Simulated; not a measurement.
# Lattice dynamics of SmScO3 (Pnma), part 2 of 3

How does SmScO3 (Pnma) vibrate, and is this structure a minimum?

DFT PBEsol+U, scalar-relativistic, plane waves, PAW; PAW set soft_1.

So far. Step 2 (A magnetic order at the starting cell, magnetic order …): At this level the gap is 2.43 eV on the k-mesh of the self-consistent run, which can miss the band edges. The cell carries a net spin moment of 20.00 μB and an absolute one of 20.59 μB. Step 6 (The orders compared): The start carried on is the ferromagnetic one.

In doubt: a part-filled 4f shell, where there is one, can sit in one of many states, so energies may not be the lowest and differences between runs may mislead; derivatives with an open 4f shell can jump between states, which bears on forces and vibrations.

## Step 7: Bringing the structure to rest

Harmonic phonons are second derivatives at a point where the forces vanish, and they are wanted at zero stress, so atoms and cell are relaxed first.

File input.yaml:

```yaml
crystal:
  lattice:
    - [5.7622, 0.0, 0.0]
    - [0.0, 7.9674, 0.0]
    - [0.0, 0.0, 5.5343]
  atoms:
    - { symbol: Sm, position: [0.9431, 0.25, 0.0146], spin: 5.36 }
    - { symbol: Sm, position: [0.0569, 0.75, 0.9854], spin: 5.36 }
    - { symbol: Sm, position: [0.5569, 0.75, 0.5146], spin: 5.36 }
    - { symbol: Sm, position: [0.4431, 0.25, 0.4854], spin: 5.36 }
    - { symbol: Sc, position: [0.5, 0.0, 0.0] }
    - { symbol: Sc, position: [0.5, 0.5, 0.0] }
    - { symbol: Sc, position: [0.0, 0.0, 0.5] }
    - { symbol: Sc, position: [0.0, 0.5, 0.5] }
    - { symbol: O, position: [0.3056, 0.9394, 0.6986] }
    - { symbol: O, position: [0.6944, 0.4394, 0.3014] }
    - { symbol: O, position: [0.1944, 0.0606, 0.1986] }
    - { symbol: O, position: [0.8056, 0.5606, 0.8014] }
    - { symbol: O, position: [0.6944, 0.0606, 0.3014] }
    - { symbol: O, position: [0.3056, 0.5606, 0.6986] }
    - { symbol: O, position: [0.8056, 0.9394, 0.8014] }
    - { symbol: O, position: [0.1944, 0.4394, 0.1986] }
    - { symbol: O, position: [0.5488, 0.25, 0.8882] }
    - { symbol: O, position: [0.4512, 0.75, 0.1118] }
    - { symbol: O, position: [0.9512, 0.75, 0.3882] }
    - { symbol: O, position: [0.0488, 0.25, 0.6118] }
kpoints:
  mp_grid: { grid: [4, 4, 4] }
hamiltonian:
  xc: pbesol
  hubbard:
    sites: [{ species: Sm, l: f, u_eff: 6.0 }]
    projectors: ortho-atomic
  pseudopotentials: { kind: paw, paw: { folder: soft_1 }, xc_functional: pbe }
scf:
  occupations: { method: gaussian, width: 0.02 }
output:
  forces: true
  stress: true
  eigenvalues: true
  populations: true
magnetization:
  spin_polarized: true
relax:
  adjacent_minimum: "off"
  f_tol: 0.005
  max_steps: 80
  cell: { stress_tol: 0.05 }
```

Started as:

```sh
> dft run input.yaml --threads 16 --pin off --max-ram 61440MiB --backend cuda --events-out ev --progress --plain --runs-dir out --max-vram 78GiB
```

Numbers of over 12 decimals in the logs are rounded to 6 here.

Log:

```text
[...]
concurrent solve slots: 14 of 16 are kept, ahead of what memory takes: no pass of the eigensolver takes more rounds on 14
[...]
Crystal: 20 atoms, lattice volume = 254.078 Å³
Basis set: ecut = 420 eV, 4991 PW (Γ), exchange–correlation on 80×108×80 points (8 copies of the dense FFT grid, shifted against one another)
Bands: 121, of which v1, the nominal top of the filled ones, is band 90 counted from 1 (89 counted from 0)
Symmetry: 8 space group operations
[...]
k-points: 27 of 64
[...]
Starting moments: Σ|m| = 21.44 μB on 4 of 20 sites
[...]
SCF iter   1: F=—  HF=-47777.363026 eV  |F-HF|=—  |Δ(HF+E_count)|=         —  Δρ=6.91e-2 (↑6.91e-2 ↓2.92e-2)  dr2=2.42e1  dr2_m=1.47e0  M=20.000 μB ∫|m|=24.298 μB  β_m=0.30  ethr=3.10e-3  ⟨swp⟩=5.7  Hψ=24554  notcnv=0  defer=39
[...]
spin=Collinear: Kerker preconditioning applied to the charge; magnetization (m = ρ↑ − ρ↓) channel mixes plain (no charge-response kernel on spin).
SCF iter   2: F=—  HF=-47778.294117 eV  |F-HF|=—  |Δ(HF+E_count)|=   9.31e-1  Δρ=3.60e-2 (↑3.60e-2 ↓1.83e-2)  dr2=8.36e0  dr2_m=4.42e-1  M=20.000 μB ∫|m|=23.800 μB  β_m=0.48  ethr=3.10e-3  ⟨swp⟩=3.7  Hψ=14118  notcnv=0  defer=796
[...]
SCF iter   8: F=—  HF=-47789.715263 eV  |F-HF|=—  |Δ(HF+E_count)|=   4.68e-2  Δρ=1.61e-3 (↑1.61e-3 ↓4.08e-4)  dr2=6.34e-3  dr2_m=1.93e-3  M=20.000 μB ∫|m|=20.647 μB  β_m=0.97  ethr=1.20e-5  ⟨swp⟩=3.7  Hψ=13004  notcnv=0  defer=847
[...]
iteration 63: the SCF's residuals had fallen too slowly under its mixing. It goes on by minimising its free energy, and can end on another state than longer mixing would; under `scf.algorithm: density_mixing` no SCF does so, but by `scf.convergence.dm_fallback`
[...]
SCF 1 converged in 66 iterations: F = -47789.805601 eV  dr2 = 3.10e-8
[...]
relax step   1: F+E_penalty+E_count = -47789.80560072 eV  Δ(F+E_penalty+E_count) = +0.000e0 eV  max|allowed force component| = 2.274e-1 eV/Å  Δτ_max = 0.0000 Å  P = -1.815 GPa  Ω = 254.078 Å³  (66 SCF iters, dr2 threshold 1.00e-7 eV, accepted)
[...]
relax step   2: F+E_penalty+E_count = -47789.84746011 eV  Δ(F+E_penalty+E_count) = -4.186e-2 eV  max|allowed force component| = 2.297e-1 eV/Å  Δτ_max = 0.0451 Å  P = +0.775 GPa  Ω = 249.948 Å³  energy of the carried Pulay correction = +8.838e-3 eV  (11 SCF iters, dr2 threshold 2.00e-6 eV, accepted)
[...]
relax step   3: F+E_penalty+E_count = -47789.87130778 eV  Δ(F+E_penalty+E_count) = -2.385e-2 eV  max|allowed force component| = 5.908e-2 eV/Å  Δτ_max = 0.0242 Å  P = +0.164 GPa  Ω = 250.852 Å³  energy of the carried Pulay correction = +6.890e-3 eV  (6 SCF iters, dr2 threshold 2.00e-6 eV, accepted)
[...]
relax step   4: F+E_penalty+E_count = -47789.87251107 eV  Δ(F+E_penalty+E_count) = -1.203e-3 eV  max|allowed force component| = 5.401e-2 eV/Å  Δτ_max = 0.0180 Å  P = +0.089 GPa  Ω = 250.749 Å³  energy of the carried Pulay correction = +7.112e-3 eV  (13 SCF iters, dr2 threshold 6.91e-7 eV, accepted)
[...]
relax step   5: F+E_penalty+E_count = -47789.87518452 eV  Δ(F+E_penalty+E_count) = -2.673e-3 eV  max|allowed force component| = 1.249e-2 eV/Å  Δτ_max = 0.0103 Å  P = -0.016 GPa  Ω = 250.983 Å³  energy of the carried Pulay correction = +6.609e-3 eV  (22 SCF iters, dr2 threshold 1.82e-7 eV, accepted)
[...]
relax step   6: F+E_penalty+E_count = -47789.87534112 eV  Δ(F+E_penalty+E_count) = -1.566e-4 eV  max|allowed force component| = 2.878e-3 eV/Å  Δτ_max = 0.0041 Å  P = -0.028 GPa  Ω = 251.011 Å³  energy of the carried Pulay correction = +6.549e-3 eV  (19 SCF iters, dr2 threshold 9.75e-9 eV, accepted)
[...]
relax step   7: F+E_penalty+E_count = -47789.86922562 eV  Δ(F+E_penalty+E_count) = +6.115e-3 eV  max|allowed force component| = 2.888e-3 eV/Å  Δτ_max = 0.0000 Å  P = -0.078 GPa  Ω = 251.011 Å³  stress off target by 8.92e-2 GPa  SCF on the basis re-selected at this cell (its energy is not comparable with the rows above)  (10 SCF iters)
[...]
relax step   8: F+E_penalty+E_count = -47789.86949554 eV  Δ(F+E_penalty+E_count) = -2.699e-4 eV  max|allowed force component| = 4.448e-4 eV/Å  Δτ_max = 0.0004 Å  P = +0.003 GPa  Ω = 250.900 Å³  energy of the carried Pulay correction = +2.384e-4 eV  (5 SCF iters, dr2 threshold 1.99e-8 eV, accepted)
[...]
relax step   9: F+E_penalty+E_count = -47789.86932158 eV  Δ(F+E_penalty+E_count) = +1.740e-4 eV  max|allowed force component| = 4.301e-4 eV/Å  Δτ_max = 0.0000 Å  P = +0.002 GPa  Ω = 250.900 Å³  stress off target by 2.22e-3 GPa  SCF on the basis re-selected at this cell (its energy is not comparable with the rows above)  (14 SCF iters)
[...]
Occupation matrices written to <dir>
--- Relaxed structure (7 steps of the walk, 7 accepted, 2 SCFs on fresh bases) ---
  F+E_penalty+E_count = -47789.86932158 eV   max|allowed force component| = 4.301e-4 eV/Å   (the final SCF, on the basis selected at the relaxed cell)
  cell:  # Å, volume = 250.8997 Å³
    - [5.744898, 0, 0]
    - [0, 7.918940415985, -4.227138854912176e-18]
    - [0, -2.9362470272285133e-18, 5.515066]
  atoms:
    - { symbol: Sm, position: [0.943763, 0.250000, 0.014898] }
    - { symbol: Sm, position: [0.056237, 0.75, 0.985102] }
    - { symbol: Sm, position: [0.556237, 0.75, 0.514898] }
    - { symbol: Sm, position: [0.443763, 0.250000, 0.485102] }
    - { symbol: Sc, position: [0.5, 0, 0] }
    - { symbol: Sc, position: [0.5, 0.500000, 0] }
    - { symbol: Sc, position: [0, 0, 0.500000] }
    - { symbol: Sc, position: [0, 0.500000, 0.500000] }
    - { symbol: O, position: [0.304014, 0.940448, 0.694514] }
    - { symbol: O, position: [0.695986, 0.440448, 0.305486] }
    - { symbol: O, position: [0.195986, 0.059552, 0.194514] }
    - { symbol: O, position: [0.804014, 0.559552, 0.805486] }
    - { symbol: O, position: [0.695986, 0.059552, 0.305486] }
    - { symbol: O, position: [0.304014, 0.559552, 0.694514] }
    - { symbol: O, position: [0.804014, 0.940448, 0.805486] }
    - { symbol: O, position: [0.195986, 0.440448, 0.194514] }
    - { symbol: O, position: [0.544580, 0.250000, 0.885416] }
    - { symbol: O, position: [0.455420, 0.75, 0.114584] }
    - { symbol: O, position: [0.955420, 0.75, 0.385416] }
    - { symbol: O, position: [0.044580, 0.250000, 0.614584] }
--- Löwdin populations: 20 sites ---
  site symbol       q [e]    m [muB]
     0     Sm     15.0919     5.0594
     1     Sm     15.0919     5.0594
     2     Sm     15.0919     5.0594
     3     Sm     15.0919     5.0594
     4     Sc      9.9421     0.0048
     5     Sc      9.9421     0.0048
     6     Sc      9.9421     0.0048
     7     Sc      9.9421     0.0048
     8      O      6.6200    -0.0257
     9      O      6.6200    -0.0257
    10      O      6.6200    -0.0257
    11      O      6.6200    -0.0257
    12      O      6.6200    -0.0257
    13      O      6.6200    -0.0257
    14      O      6.6200    -0.0257
    15      O      6.6200    -0.0257
    16      O      6.6090    -0.0184
    17      O      6.6090    -0.0184
    18      O      6.6090    -0.0184
    19      O      6.6090    -0.0184
  spilling = 0.002599 (of n_electrons = 180.000000)
```

Run time: 50 s. Hardware: 1 × NVIDIA GB200 with 16 threads of Arm Neoverse V2, shared host; peak memory 2.7 GiB.

Relaxation path:

| step | energy less that of the first step (eV) | largest force component (eV/Å) | pressure (GPa) | volume (Å³) |
| --- | --- | --- | --- | --- |
| 1 | 0.0000 | 0.2274 | -1.82 | 254.08 |
| 2 | -0.0419 | 0.2297 | 0.77 | 249.95 |
| 3 | -0.0657 | 0.0591 | 0.16 | 250.85 |
| 4 | -0.0669 | 0.0540 | 0.09 | 250.75 |
| 5 | -0.0696 | 0.0125 | -0.02 | 250.98 |
| 6 | -0.0697 | 0.0029 | -0.03 | 251.01 |
| 7 | -0.0636 | 0.0029 | -0.08 | 251.01 |
| 8 | -0.0639 | 0.0004 | 0.00 | 250.90 |
| 9 | -0.0637 | 0.0004 | 0.00 | 250.90 |

The log counts 2 steps on a newly chosen plane-wave basis, not all of them marked here; energy and pressure can jump at such steps.

Forces are held to the 8 operations that the run works with; a distortion that breaks them can't arise in this run.

| conventional cell, symmetrised | before | after | change |
| --- | --- | --- | --- |
| a (Å) | 5.762 | 5.745 | -0.3 % |
| b (Å) | 7.967 | 7.919 | -0.6 % |
| c (Å) | 5.534 | 5.515 | -0.3 % |
| volume (Å³/atom) | 12.70 | 12.54 | -1.3 % |

The atoms that moved most (Å, as changes of fractional coordinates times the final cell):

| atom | dx | dy | dz | length |
| --- | --- | --- | --- | --- |
| O18 | 0.024 | 0.000 | 0.015 | 0.029 |
| O17 | -0.024 | 0.000 | -0.015 | 0.029 |
| O20 | -0.024 | 0.000 | 0.015 | 0.029 |
| O19 | 0.024 | 0.000 | -0.015 | 0.029 |
| O14 | -0.009 | -0.008 | -0.023 | 0.026 |
| O9 | -0.009 | 0.008 | -0.023 | 0.026 |
| O12 | -0.009 | -0.008 | 0.023 | 0.026 |
| O16 | 0.009 | 0.008 | -0.023 | 0.026 |

The relaxed structure:

```cif
data_structure
_symmetry_space_group_name_H-M 'P 1'
_symmetry_Int_Tables_number 1
_cell_length_a 5.7449
_cell_length_b 7.9189
_cell_length_c 5.5151
_cell_angle_alpha 90.000
_cell_angle_beta 90.000
_cell_angle_gamma 90.000
_cell_volume 250.90
loop_
_atom_site_label
_atom_site_type_symbol
_atom_site_fract_x
_atom_site_fract_y
_atom_site_fract_z
_atom_site_occupancy
Sm1 Sm 0.94376 0.25000 0.01490 1
Sm2 Sm 0.05624 0.75000 0.98510 1
Sm3 Sm 0.55624 0.75000 0.51490 1
Sm4 Sm 0.44376 0.25000 0.48510 1
Sc5 Sc 0.50000 0.00000 0.00000 1
Sc6 Sc 0.50000 0.50000 0.00000 1
Sc7 Sc 0.00000 0.00000 0.50000 1
Sc8 Sc 0.00000 0.50000 0.50000 1
O9 O 0.30401 0.94045 0.69451 1
O10 O 0.69599 0.44045 0.30549 1
O11 O 0.19599 0.05955 0.19451 1
O12 O 0.80401 0.55955 0.80549 1
O13 O 0.69599 0.05955 0.30549 1
O14 O 0.30401 0.55955 0.69451 1
O15 O 0.80401 0.94045 0.80549 1
O16 O 0.19599 0.44045 0.19451 1
O17 O 0.54458 0.25000 0.88542 1
O18 O 0.45542 0.75000 0.11458 1
O19 O 0.95542 0.75000 0.38542 1
O20 O 0.04458 0.25000 0.61458 1
```

Numbers from this step:

* magnetization: 20 μB
* absolute magnetization: 20.59 μB
* pressure: 0.001623 GPa
* gap on the k-mesh: 2.476 eV
* volume per atom: 12.54 Å³
* gap by spin: 2.476, 4.312 eV
* direct gap on mesh: 2.484 eV

In this step the volume went from 12.70 to 12.54 Å³/atom.

## Step 8: Relaxing to small forces for the phonons

Phonons need a cell at rest on their own settings, so the relaxation is repeated with tight tolerances on forces and stress on the k mesh and occupations of the first response run.

input.yaml, the sections that differ from step 7:

```yaml
crystal:
  lattice:
    - [5.744897923, 0.0, 0.0]
    - [0.0, 7.918940416, 0.0]
    - [0.0, 0.0, 5.5150661786]
  atoms:
    - { symbol: Sm, position: [0.9437633473, 0.25, 0.0148984048], spin: 5.35 }
    - { symbol: Sm, position: [0.0562366527, 0.75, 0.9851015952], spin: 5.35 }
    - { symbol: Sm, position: [0.5562366527, 0.75, 0.5148984048], spin: 5.35 }
    - { symbol: Sm, position: [0.4437633473, 0.25, 0.4851015952], spin: 5.35 }
    - { symbol: Sc, position: [0.5, 0.0, 0.0] }
    - { symbol: Sc, position: [0.5, 0.5, 0.0] }
    - { symbol: Sc, position: [0.0, 0.0, 0.5] }
    - { symbol: Sc, position: [0.0, 0.5, 0.5] }
    - { symbol: O, position: [0.3040141574, 0.9404478808, 0.6945138874] }
    - { symbol: O, position: [0.6959858426, 0.4404478808, 0.3054861126] }
    - { symbol: O, position: [0.1959858426, 0.0595521192, 0.1945138874] }
    - { symbol: O, position: [0.8040141574, 0.5595521192, 0.8054861126] }
    - { symbol: O, position: [0.6959858426, 0.0595521192, 0.3054861126] }
    - { symbol: O, position: [0.3040141574, 0.5595521192, 0.6945138874] }
    - { symbol: O, position: [0.8040141574, 0.9404478808, 0.8054861126] }
    - { symbol: O, position: [0.1959858426, 0.4404478808, 0.1945138874] }
    - { symbol: O, position: [0.5445801542, 0.25, 0.8854161719] }
    - { symbol: O, position: [0.4554198458, 0.75, 0.1145838281] }
    - { symbol: O, position: [0.9554198458, 0.75, 0.3854161719] }
    - { symbol: O, position: [0.0445801542, 0.25, 0.6145838281] }
relax:
  adjacent_minimum: "off"
  f_tol: 0.001
  max_steps: 60
  cell: { stress_tol: 0.01 }
# kpoints, hamiltonian, scf, output, magnetization: as in step 7
```

Log:

```text
[...]
Crystal: 20 atoms, lattice volume = 250.900 Å³
Basis set: ecut = 420 eV, 4907 PW (Γ), exchange–correlation on 80×108×80 points (8 copies of the dense FFT grid, shifted against one another)
Bands: 121, of which v1, the nominal top of the filled ones, is band 90 counted from 1 (89 counted from 0)
Symmetry: 8 space group operations
[...]
k-points: 27 of 64
[...]
Starting moments: Σ|m| = 21.4 μB on 4 of 20 sites
[...]
- { symbol: O, position: [0.044580, 0.25, 0.6145838281] }
--- Löwdin populations: 20 sites ---
  site symbol       q [e]    m [muB]
     0     Sm     15.0919     5.0594
     1     Sm     15.0919     5.0594
     2     Sm     15.0919     5.0594
     3     Sm     15.0919     5.0594
     4     Sc      9.9421     0.0048
     5     Sc      9.9421     0.0048
     6     Sc      9.9421     0.0048
     7     Sc      9.9421     0.0048
[...]
16      O      6.6090    -0.0184
    17      O      6.6090    -0.0184
    18      O      6.6090    -0.0184
    19      O      6.6090    -0.0184
  spilling = 0.002599 (of n_electrons = 180.000000)
[key lines of the parts left out:]
SCF converged after 21 iterations
```

The job ended after 20 s (1 × NVIDIA GB200 with 16 threads; peak memory 1.9 GiB; 2.7 min of CPU time).

Little changed from the start: no atom moved by 0.005 Å and no cell edge by 0.1 %.

Numbers from this step:

| Item | Value |
| --- | --- |
| pressure | 0.001581 GPa |

The largest force component left is 0.44 meV/Å and the pressure is 0.002 GPa, within the tolerances set. The cell now holds 12.54 Å³/atom.

[end of part 2 of 3]

[Logs are printed without paths, hosts, clocks, repeated set-up lines and the standing remarks that a program may print on its own settings, such as how far it seeks lower states.]

[Hosts, paths, dates, database ids (printed as entryN), source tags and the programs' standing remarks are cut or masked in the printed files.]
